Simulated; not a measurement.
# Calculated records

### Lattice dynamics of PIr2 (Fm-3m)

It takes space group Fm-3m (No. 225, cubic). The conventional cell has a = 5.532 Å, b = 5.532 Å, c = 5.532 Å, α = 90.00°, β = 90.00°, γ = 90.00°. P has 8 Ir at 2.40 Å nearest. Nearest to Ir lie 4 P at 2.40 Å. Farther neighbours are not listed.

```yaml
method: DFT PBEsol, scalar-relativistic, plane waves, PAW; PAW set soft_1
program: unnamed code
settings_of_one_run: cutoff 420 eV, 16×16×16 k-mesh, 4×4×4 q-mesh, Methfessel-Paxton occupations, smearing width 0.2 eV, PAW set soft 1
cost: 4 runs, 22 min in all on 4 threads of Arm Neoverse V2, shared host (the runs of this entry)
notes: The database entry behind the starting cell differs from later determinations by our own check (0.1 to 0.3 % short, probably kX units). With no gap, or one that is small against the smearing, the frequencies hang on the k mesh and the smearing, most of all near Kohn anomalies. The phonon runs are without spin polarisation, although the cell has an odd electron count. Spin-orbit coupling is left out, which can matter for the heavy elements here. The PAW files were made for PBE and serve the other functionals too. These are harmonic frequencies at zero temperature: anharmonic shifts, linewidths and thermal expansion are left out.
space_group_after_relaxation_within_0p01_a: Fm-3m
volume_per_atom: 14.1 Å³
electronic_character: no gap on this mesh
highest_optical_mode_at_the_zone_centre_no_lo_to_term: 330 cm⁻¹
lowest_optical_zone_centre_mode: 184 cm⁻¹
lowest_mode_on_the_q_mesh_acoustic_modes_at_gamma_apart: 22.3 cm⁻¹
highest_frequency_on_the_path_or_at_a_solved_wavevector: 442 cm⁻¹
zero_point_energy_per_atom: 38.6 meV
heat_capacity_at_300_k: 22.6 J/(mol atoms K)
vibrational_entropy_at_300_k: 30.5 J/(mol atoms K)
debye_temperature_second_moment: 439 K
imaginary_modes_on_the_4x4x4_q_mesh: none
```

The structure is a minimum as far as tested: no mode is imaginary at the 8 irreducible wavevectors of the 4×4×4 mesh, and the softest away from the acoustic zeros lies at 22 cm⁻¹. The optical modes at Γ span 184 to 330 cm⁻¹.

[Logs are printed without paths, hosts, clocks, repeated set-up lines and the standing remarks that a program may print on its own settings, such as how far it seeks lower states.]

[Hosts, paths, dates, database ids (printed as entryN), source tags and the programs' standing remarks are cut or masked in the printed files.]
